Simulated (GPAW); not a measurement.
# O K ELNES/XANES of NbAgO3 (Pm-3m) from DFT, part 2 of 2

What does one-electron theory with a core hole give for the O K edge of NbAgO3 (Pm-3m)?

GPAW 26.7.0; X-ray absorption from dipole matrix elements to empty bands, plane-wave PAW LDA.

So far. Step 2 (Ground state of the crystal): The mesh shows a gap of 1.27 eV, so the hole is first treated in a charged cell, without the excited electron. Step 3 (Spectrum without a core hole, O atom 3): Main maxima below 24 eV (height): 2.5 eV (2.33), 8.1 eV (1.98), 13.4 eV (1.63) and 20.2 eV (1.14). A K edge sees empty p states; the first features are O p mixed into the empty d states of the Nb neighbours, and the broad ones above probably into the cations' higher empty bands.

**5. Spectrum with FCH, O atom 3**

The holes are 7.0 Å apart. In GPAW the data set carries the hole's charge, so charge=0 means a charged cell and charge=-1 a neutral one. The excited electron is left out and a uniform background balances the charge. After the field has converged, empty bands are computed with the density fixed and the dipole matrix elements are summed.

Contents of xas.py:

```python
import numpy as np
from ase import Atoms
from ase.parallel import parprint, paropen
from gpaw import GPAW, PW, FermiDirac, Mixer, MixerDif, setup_paths
from gpaw.test import gen
setup_paths.insert(0, '.')
gen('O', name='fch1s', xcname='LDA', corehole=(1, 0, 1), write_xml=True)
from gpaw.mpi import world
world.barrier()

atoms = Atoms('Ag4Nb4O12',
    cell=[[4.023986, 4.023986, 4.023986],
     [-4.023986, 4.023986, -4.023986],
     [-4.023986, 4.023986, 4.023986]],
    scaled_positions=[[0.5, 0, 0],
     [0, 0.5, 0],
     [0.5, 0.5, 0.5],
     [0, 0, 0.5],
     [0, 0, 0],
     [0.5, 0.5, 0],
     [0, 0.5, 0.5],
     [0.5, 0, 0.5],
     [0, 0.75, 0.25],
     [0.5, 0.25, 0.25],
     [0, 0.25, 0.75],
     [0.5, 0.75, 0.75],
     [0.25, 0.25, 0],
     [0.75, 0.75, 0],
     [0.25, 0.75, 0.5],
     [0.75, 0.25, 0.5],
     [0.25, 0, 0.75],
     [0.75, 0.5, 0.75],
     [0.25, 0.5, 0.25],
     [0.75, 0, 0.25]],
    pbc=True)
atoms.calc = calc = GPAW(legacy_gpaw=True, mode=PW(500), xc='LDA', setups={8: 'fch1s'},
    kpts={'size': (3, 3, 3), 'gamma': True}, occupations=FermiDirac(0.02),
    charge=0, mixer=Mixer(0.1, 5, 50), maxiter=150,
    convergence={'density': 0.0001}, txt='scf.txt')
energy = atoms.get_potential_energy() + calc.get_reference_energy()
ef = calc.get_fermi_level()
out = dict(energy=energy, fermi=ef, forces=atoms.get_forces().tolist())
parprint(f'all-electron energy {energy:.4f} eV, Fermi level {ef:.4f} eV')
ev = np.array([[calc.get_eigenvalues(k, s) for k in range(len(calc.get_ibz_k_points()))] for s in range(calc.get_number_of_spins())])
out['homo'], out['lumo'], out['counts'] = ev[ev < ef].max(), ev[ev > ef].min(), sorted(set((ev < ef).sum((0, 2)).tolist()))
out['filled'] = (ev[:, 0] < ef).sum(1).tolist()

from ase.units import Ha
from gpaw.xas import dipole_matrix_elements
nb = int(calc.get_number_of_electrons() / 2) + 178
top, nb = nb, nb + 8 + nb // 12
nscf = calc.fixed_density(kpts={'size': (4, 4, 4), 'gamma': True}, nbands=nb,
    convergence={'bands': top, 'eigenstates': 1e-5}, maxiter=60, txt='nscf.txt')
cell = atoms.cell.array
ops = [cell.T @ U.T @ np.linalg.inv(cell.T) for U in nscf.wfs.kd.symmetry.op_scc]
filled = [96]  # bands filled in the ground state, by spin
E = np.arange(-6, 34, 0.1)
fwhm = np.interp(E, [4, 25], [0.9, 3.5])
Y, X, zero, highest = 0, 0, 1e9, 1e9
for spin in range(nscf.get_number_of_spins()):
    wfs = nscf.wfs
    A = dipole_matrix_elements(wfs.setups[8])
    eps = np.zeros((wfs.kd.nibzkpts, nb))
    d = np.zeros((3, A.shape[1], wfs.kd.nibzkpts, nb), complex)
    for kpt in wfs.kpt_u:
        if kpt.s == spin and 8 in kpt.P_ani:
            eps[kpt.k] = kpt.eps_n * Ha
            d[:, :, kpt.k] = (kpt.weight * wfs.nspins / 2) ** 0.5 * np.inner(A, kpt.P_ani[8])
    world.sum(eps)
    world.sum(d)
    T = np.einsum('amkn,bmkn->abkn', d, d.conj()).real
    T = sum(np.einsum('ai,ijkn,bj->abkn', R, T, R) for R in ops) / len(ops)
    empty = np.ones_like(eps, bool) & (np.arange(nb) >= filled[spin])
    zero, highest = min(zero, eps[empty].min()), min(highest, eps[:, top - 1].min())
    lines = [(eps, T, empty)] if spin == 0 else lines + [(eps, T, empty)]
for eps, T, empty in lines:
    f = np.einsum('aakn->akn', T).reshape(3, -1)
    x = eps.ravel() - zero
    w = np.interp(x, E, fwhm) / 2.35482
    g = np.exp(-0.5 * ((E[:, None] - x) / w) ** 2) / (w * (2 * np.pi) ** 0.5)
    Y = Y + (f * empty.ravel()) @ g.T
    X = X + (f * ~empty.ravel()) @ g.T
out.update(E=E.round(2).tolist(), xas=Y.tolist(), xes=X.tolist(), zero=zero, valid=highest - zero, nk=len(eps), nb=nb)
for i in range(0, len(E), 10):
    parprint(f'{E[i]:7.2f}', *(f'{v:10.3e}' for v in Y[:, i]))
import json
with paropen('out.json', 'w') as f:
    json.dump(out, f)
```

On the command line:

```sh
OMP_NUM_THREADS=1 mpirun -n 4 gpaw python xas.py
```

Numbers of over 12 decimals in the logs are rounded to 6 here.

The log of the run:

```text
Input parameters:
  convergence: {density: 0.0001}
  kpts: {gamma: True,
         size: (3, 3, 3)}
  maxiter: 150
  mixer: {backend: pulay,
          beta: 0.1,
          method: separate,
          nmaxold: 5,
          weight: 50}
  mode: {ecut: 500.0,
         name: pw}
  occupations: {fixmagmom: False,
                name: fermi-dirac,
                width: 0.02}
  setups: {8: fch1s}

Initialize ...

[... PAW data sets ...]

Reference energy: -1016824.479343  # eV

Spin-paired calculation

[... convergence settings ...]
Symmetries present (total): 8
  [... symmetry matrices ...]

27 k-points: 3 x 3 x 3 Monkhorst-Pack grid
6 k-points in the irreducible part of the Brillouin zone
       k-points in crystal coordinates                weights
   0:     0.00000000    0.00000000    0.00000000          1/27
   1:     0.33333333   -0.33333333    0.33333333          2/27
   2:     0.33333333    0.00000000    0.00000000          4/27
   3:     0.33333333    0.00000000    0.33333333          8/27
   4:     0.33333333    0.33333333    0.00000000          8/27
   5:     0.33333333    0.33333333    0.33333333          4/27

Wave functions: Plane wave expansion
  Cutoff energy: 500.000 eV
  Number of coefficients (min, max): 6590, 6611
  Pulay-stress correction: 0.000000 eV/Ang^3 (de/decut=0.000000)
  Using FFTW library
  Wavefunction extrapolation:
    Improved wavefunction reuse through dual PAW basis

Occupation numbers: Fermi-Dirac:
  width: 0.0200  # eV

Eigensolver
   Davidson(niter=2)

Densities:
  Coarse grid: 36*36*36 grid
  Fine grid: 72*72*72 grid
  Total Charge: 1.000000

Density mixing:
  Method: separate
  Backend: pulay
  Linear mixing parameter: 0.1
  old densities: 5
  Width of damping distribution: 1.1
  Damping of long wavelength oscillations: 50

[... Hamiltonian set-up ...]
Number of atoms: 20
Number of atomic orbitals: 148
Number of bands in calculation: 120
Number of valence electrons: 192
Bands to converge: occupied

... initialized

Initializing position-dependent things.

Density initialized from atomic densities
Creating initial wave functions:
  120 bands from LCAO basis set

                 O
                     O
            O O     Nb   O
                Ag
         O          O
             Ag        Ag
           O         O
         Nb   O     Nb
                  O
         O       Nb
             Ag

Atomic positions and initial magnetic moments

Positions:
   0 Ag     2.011993    2.011993    2.011993    ( 0.0000,  0.0000,  0.0000)
   1 Ag    -2.011993    2.011993   -2.011993    ( 0.0000,  0.0000,  0.0000)
   2 Ag    -2.011993    6.035979    2.011993    ( 0.0000,  0.0000,  0.0000)
   3 Ag    -2.011993    2.011993    2.011993    ( 0.0000,  0.0000,  0.0000)
   4 Nb     0.000000    0.000000    0.000000    ( 0.0000,  0.0000,  0.0000)
   5 Nb     0.000000    4.023986    0.000000    ( 0.0000,  0.0000,  0.0000)
   6 Nb    -4.023986    4.023986    0.000000    ( 0.0000,  0.0000,  0.0000)
[...]
17 O     -2.011993    8.047972    4.023986    ( 0.0000,  0.0000,  0.0000)
  18 O     -2.011993    4.023986    0.000000    ( 0.0000,  0.0000,  0.0000)
  19 O      2.011993    4.023986    4.023986    ( 0.0000,  0.0000,  0.0000)

Unit cell:
           periodic     x           y           z      points  spacing
  1. axis:    yes    4.023986    4.023986    4.023986    36     0.1581
  2. axis:    yes   -4.023986    4.023986   -4.023986    36     0.1581
  3. axis:    yes   -4.023986    4.023986    4.023986    36     0.1581

  Lengths:   6.969748   6.969748   6.969748
  Angles:   70.528779  70.528779 109.471221

Effective grid spacing dv^(1/3) = 0.1774

iter:   1  -228.889825
iter:   2  -208.005854   -0.75  -0.98
iter:   3  -188.984883   -0.08  -1.09
iter:   4  -190.945507   -1.57  -1.44
iter:   5  -188.378897   -1.56  -1.38
iter:   6  -187.580159   -1.48  -1.60
iter:   7  -187.544516   -2.37  -1.93
iter:   8  -187.540389c  -2.42  -2.47
iter:   9  -187.508230c  -3.29  -2.62
iter:  10  -187.506791c  -4.47  -2.78
iter:  11  -187.505902c  -4.67  -2.94
iter:  12  -187.505145c  -4.64  -3.15
iter:  13  -187.504688c  -4.85  -3.29
iter:  14  -187.504543c  -5.77  -3.54
iter:  15  -187.504524c  -5.97  -3.81
iter:  16  -187.504513c  -6.95  -4.04c
iter:  17  -187.504512c  -7.18  -4.31c
iter:  18  -187.504512c  -8.35c -4.56c

Converged after 18 iterations.

Dipole moment: (0.000000, 0.000000, -0.347663) |e|*Ang

Energy contributions relative to reference atoms: (reference = -1016824.479343)

Kinetic:         -1.867642
Potential:      -67.362118
External:        +0.000000
XC:            -116.945451
Entropy (-ST):   -0.000000
Local:           -1.329300
SIC:             +0.000000
--------------------------
Free energy:   -187.504512
Extrapolated:  -187.504512

Showing only first 2 kpts
 Kpt  Band  Eigenvalues  Occupancy
  0    94      4.75191    2.00000
  0    95      4.93414    2.00000
  0    96      6.23638    0.00000
  0    97      6.23639    0.00000

  1    94      4.65040    2.00000
  1    95      4.70528    2.00000
  1    96      6.19597    0.00000
[...]
Fermi level: 5.59384

Gap: 1.180 eV
Transition (v -> c):
  (s=0, k=0, n=95, [0.00, 0.00, 0.00]) -> (s=0, k=5, n=96, [0.33, 0.33, 0.33])
Direct/indirect transitions are different
Direct gap: 1.302 eV
Transition at: (s=0, k=0, n=95, [0.00, 0.00, 0.00])

Forces in eV/Ang:
  0 Ag    0.20809    0.20809   -0.00000
  1 Ag    0.20809   -0.20809   -0.00000
  2 Ag   -0.20809   -0.20809   -0.00000
  3 Ag   -0.20809    0.20809   -0.00000
  4 Nb    0.00000    0.00000   -3.98935
  5 Nb    0.00000    0.00000   -0.00000
  6 Nb   -0.00000    0.00000    3.98935
[...]
17 O     0.68857   -0.00000   -0.35832
 18 O    -0.68857    0.00000   -0.35832
 19 O     0.68857    0.00000    0.35832
Scalar-relativistic atomic LDA calculation for O (Oxygen, Z=8)
Core hole in 1s state (1s occupation: 1.0)
300 radial gridpoints.
|------------------------------------------------|
|------------------------------------------------|
[... the atom generator's iteration count ...]

Energy contributions:
-------------------------
Kinetic:      +54.046737
XC:            -5.876031
Potential:   -102.458324
-------------------------
Total:        -54.287618

state      eigenvalue         ekin         rmax
-----------------------------------------------
1s^1.0 :   -21.731873    30.611423        0.127
2s^2.0 :    -1.594915     4.066245        0.801
2p^4.0 :    -1.067100     3.825706        0.682
-----------------------------------------------
(units: Bohr and Hartree)

Generating PAW setup
Kinetic energy of the core from tauc = 30.636371
Cutoffs:
rc(s)=1.300
rc(p)=1.130
rc(d)=1.170
rc(vbar)=1.300
rc(comp)=1.260
rc(nct)=1.300

Kinetic energy of the core states: 30.611423
Charge: 1.0
Core electrons: 1.0
Valence electrons: 6.0
Pseudo-core charge: 0.000198
Shape function alpha=6.299
Pseudo-electron charge 5.280306
state    eigenvalue         norm
--------------------------------
2s(2) :    -1.594915     1.065643
*s    :    -0.594915
2p(4) :    -1.067100     0.787205
*p    :    -0.067100
*d    :     0.000000
--------------------------------

Diagonalizing with gridspacing h=0.050

state   all-electron     PAW
-------------------------------
2s:      -1.594915    -1.596334
2p:      -1.067100    -1.073375
*d:                   -0.060686
*f:                   -0.013559
-------------------------------
all-electron energy -1017011.9839 eV, Fermi level 5.5938 eV
[...]
31.00  5.942e-05  5.942e-05  8.215e-05
  32.00  5.896e-05  5.896e-05  1.129e-04
  33.00  5.872e-05  5.872e-05  1.338e-04
```

The job ended after 4.9 min (4 MPI ranks of Arm Neoverse V2, shared host; peak memory 0.63 GiB; 19 min of CPU time).

The O K spectrum, O atom 3, full core hole (charged cell) (energy from the lowest empty level; intensity scaled to a mean of 1 over the first 20 eV):

```tsv
E (eV)	intensity
-2.0	0.00
-1.4	0.00
-0.8	0.00
-0.2	0.03
0.4	0.24
1.0	0.74
1.6	1.59
2.2	1.88
2.8	0.85
3.4	0.93
4.0	0.84
4.6	0.84
5.2	0.91
5.8	0.98
6.4	1.54
7.0	2.03
7.6	1.89
8.2	1.51
8.8	1.01
9.4	0.57
10.0	0.29
10.6	0.25
11.2	0.50
11.8	1.05
12.4	1.54
13.0	1.58
13.6	1.22
14.2	0.82
14.8	0.58
15.4	0.51
16.0	0.54
16.6	0.63
17.2	0.76
17.8	0.92
18.4	1.09
19.0	1.21
19.6	1.25
20.2	1.19
20.8	1.05
21.4	0.86
22.0	0.66
22.6	0.50
23.2	0.39
23.8	0.34
24.4	0.33
25.0	0.36
25.6	0.42
26.2	0.49
26.8	0.57
27.4	0.65
28.0	0.72
28.6	0.79
29.2	0.85
29.8	0.93
30.4	1.02
31.0	1.11
31.6	1.22
```

Main maxima below 24 eV (height): 2.0 eV (2.07), 3.5 eV (0.94), 7.1 eV (2.04), 12.7 eV (1.63) and 19.5 eV (1.25). 

The hole costs E(hole) − E(ground) = 527.08 eV, and the lowest empty level of the hole cell on the spectrum's mesh lies at 6.07 eV, which puts the zero at 533.15 eV. One term is added: -8.83 eV, since the hole is spin-paired here and a spin-polarised one costs that much less in the free atom (computed apart). The photon energy is then 524.32 eV. The functional and the charged cell's background leave an error in such absolute values: in the free atom LDA prices this hole 4.1 eV below PBE (computed apart), and PBE is itself good to a few eV.

**6. Excitation energy, O atom 3**

With the excited electron kept in the cell the system stays neutral, and the energy difference is an excitation energy by itself. In a small cell that electron takes up a good share of the lowest empty band, or all of one, which shifts the value from the true onset.

Changed against the first core-hole run: core hole to XCH, with the smearing that suits a partly filled band.

Contents of scf.py:

```python
import numpy as np
from ase import Atoms
from ase.parallel import parprint, paropen
from gpaw import GPAW, PW, FermiDirac, Mixer, MixerDif, setup_paths
from gpaw.test import gen
setup_paths.insert(0, '.')
gen('O', name='fch1s', xcname='LDA', corehole=(1, 0, 1), write_xml=True)
from gpaw.mpi import world
world.barrier()

atoms = Atoms('Ag4Nb4O12',
    cell=[[4.023986, 4.023986, 4.023986],
     [-4.023986, 4.023986, -4.023986],
     [-4.023986, 4.023986, 4.023986]],
    scaled_positions=[[0.5, 0, 0],
     [0, 0.5, 0],
     [0.5, 0.5, 0.5],
     [0, 0, 0.5],
     [0, 0, 0],
     [0.5, 0.5, 0],
     [0, 0.5, 0.5],
     [0.5, 0, 0.5],
     [0, 0.75, 0.25],
     [0.5, 0.25, 0.25],
     [0, 0.25, 0.75],
     [0.5, 0.75, 0.75],
     [0.25, 0.25, 0],
     [0.75, 0.75, 0],
     [0.25, 0.75, 0.5],
     [0.75, 0.25, 0.5],
     [0.25, 0, 0.75],
     [0.75, 0.5, 0.75],
     [0.25, 0.5, 0.25],
     [0.75, 0, 0.25]],
    pbc=True)
atoms.calc = calc = GPAW(legacy_gpaw=True, mode=PW(500), xc='LDA', setups={8: 'fch1s'},
    kpts={'size': (3, 3, 3), 'gamma': True}, occupations=FermiDirac(0.04),
    charge=-1, mixer=Mixer(0.1, 5, 50), maxiter=150,
    convergence={'density': 0.0001}, txt='scf.txt')
energy = atoms.get_potential_energy() + calc.get_reference_energy()
ef = calc.get_fermi_level()
out = dict(energy=energy, fermi=ef, forces=atoms.get_forces().tolist())
parprint(f'all-electron energy {energy:.4f} eV, Fermi level {ef:.4f} eV')
ev = np.array([[calc.get_eigenvalues(k, s) for k in range(len(calc.get_ibz_k_points()))] for s in range(calc.get_number_of_spins())])
out['homo'], out['lumo'], out['counts'] = ev[ev < ef].max(), ev[ev > ef].min(), sorted(set((ev < ef).sum((0, 2)).tolist()))
out['filled'] = (ev[:, 0] < ef).sum(1).tolist()
import json
with paropen('out.json', 'w') as f:
    json.dump(out, f)
```

On the command line:

```sh
OMP_NUM_THREADS=1 mpirun -n 4 gpaw python scf.py
```

The log of the run:

```text
Input parameters:
  charge: -1
  convergence: {density: 0.0001}
  kpts: {gamma: True,
         size: (3, 3, 3)}
  maxiter: 150
  mixer: {backend: pulay,
          beta: 0.1,
          method: separate,
          nmaxold: 5,
          weight: 50}
  mode: {ecut: 500.0,
         name: pw}
  occupations: {fixmagmom: False,
                name: fermi-dirac,
                width: 0.04}
  setups: {8: fch1s}

Initialize ...

[...]
2s(2) :    -1.594915     1.065643
*s    :    -0.594915
2p(4) :    -1.067100     0.787205
*p    :    -0.067100
*d    :     0.000000
--------------------------------

Diagonalizing with gridspacing h=0.050

state   all-electron     PAW
-------------------------------
2s:      -1.594915    -1.596334
2p:      -1.067100    -1.073375
*d:                   -0.060686
*f:                   -0.013559
-------------------------------
all-electron energy -1017005.5555 eV, Fermi level 6.9036 eV
[key lines of the parts left out:]
Converged after 16 iterations.
Dipole moment: (0.000000, 0.000000, -0.358164) |e|*Ang
Free energy:   -181.088423
Fermi level: 6.90361
```

Elapsed: 45 s, on 4 MPI ranks; peak memory 0.31 GiB; 3 min of CPU time.

The total-energy difference is 533.51 eV. With the free-atom term of -8.83 eV for this edge, the photon energy is 524.68 eV.

**7. What the core hole does**

Both curves are counted from their own zero, so only the shift of weight within the empty states shows.

```tsv
E (eV)	no hole	FCH
-2.0	0.00	0.00
-1.0	0.00	0.00
0.0	0.05	0.07
1.0	0.57	0.74
2.0	1.95	2.07
3.0	2.23	0.81
4.0	0.85	0.84
5.0	0.47	0.89
6.0	0.83	1.10
7.0	1.57	2.03
8.0	1.98	1.66
9.0	1.41	0.85
10.0	0.40	0.29
11.0	0.20	0.38
12.0	0.71	1.24
13.0	1.53	1.58
14.0	1.38	0.94
15.0	0.69	0.54
16.0	0.45	0.54
17.0	0.50	0.71
18.0	0.69	0.98
19.0	0.96	1.21
20.0	1.13	1.22
21.0	1.06	0.99
22.0	0.77	0.66
23.0	0.47	0.42
24.0	0.31	0.33
25.0	0.28	0.36
26.0	0.33	0.47
27.0	0.41	0.60
28.0	0.50	0.72
29.0	0.59	0.83
30.0	0.66	0.96
31.0	0.72	1.11
32.0	0.81	1.28
```

With each curve scaled to its own mean, the area from −2 to 6 eV with the hole is 5.8 against 6.5, and the centre of weight from −1 to 20 eV moves by +0.5 eV (first and strongest maxima below 20 eV: 2.5 eV (2.33), 8.1 eV (1.98) and 13.4 eV (1.63) without the hole, 2.0 eV (2.07), 7.1 eV (2.04) and 12.7 eV (1.63) with it): the weight at the onset falls, probably as the absorber's own filled states drop away from the neighbours' empty ones and mix less with them.

**8. Summary of results**

```json
{"absorber and edge": "O K, atom 3 of the ground-state input (counted from 1)", "surroundings": "2 Nb at 2.01 Å (linear, site symmetry 4/mmm)", "highest intensity below 16 eV": "2.0 eV above the zero, height 2.07", "photon energy of the zero, with the added terms": "524.3 eV (raw 533.2 eV; LDA puts this hole about 4 eV below PBE, itself good to a few eV)"}
```

**Reading.** The O K edge of atom 3, with 2 Nb at 2.01 Å (linear, site symmetry 4/mmm), has its highest intensity of the first 16 eV at 2.0 eV above the zero, near 526 eV in photon energy (LDA puts this hole about 4 eV below PBE, itself good to a few eV), 2.1 times the mean level of the first 20 eV (Gaussian full width 0.9 eV up to 4 eV, rising linearly to 3.5 eV at 25 eV). With each curve scaled to its own mean, the area from −2 to 6 eV with the hole is 5.8 against 6.5, and the centre of weight from −1 to 20 eV moves by +0.5 eV (first and strongest maxima below 20 eV: 2.5 eV (2.33), 8.1 eV (1.98) and 13.4 eV (1.63) without the hole, 2.0 eV (2.07), 7.1 eV (2.04) and 12.7 eV (1.63) with it): the weight at the onset falls, probably as the absorber's own filled states drop away from the neighbours' empty ones and mix less with them. The neutral-cell energy lies +0.4 eV from the charged-cell zero, a gap made of the charged-cell error and of where the added electron settles. The mesh is coarse (0.28 Å⁻¹ between points), so small maxima may be mesh ripples. Lifetime broadening is put in by hand, and intensities beyond about 20 eV depend on it and on the partial waves; weight that the partial waves miss at high energy is lost. The structure is a computed Materials Project entry and may be a hypothetical form.

[Banner, clock and machine lines of the logs are left out without a mark of their own.]

[Logs are printed without paths, hosts, clocks, repeated set-up lines and the standing remarks that a program may print on its own settings, such as how far it seeks lower states.]

[Hosts, paths, dates, database ids (printed as entryN), source tags and the programs' standing remarks are cut or masked in the printed files.]

[Lists of maxima count a maximum above −3 eV only where it reaches 4 % of the highest in the window and stands out from its surroundings by 2 % of it (1.5 % where it reaches 55 %); shoulders and weaker maxima are passed over, and of the rest the first, up to two pre-edge ones and the few strongest are named.]
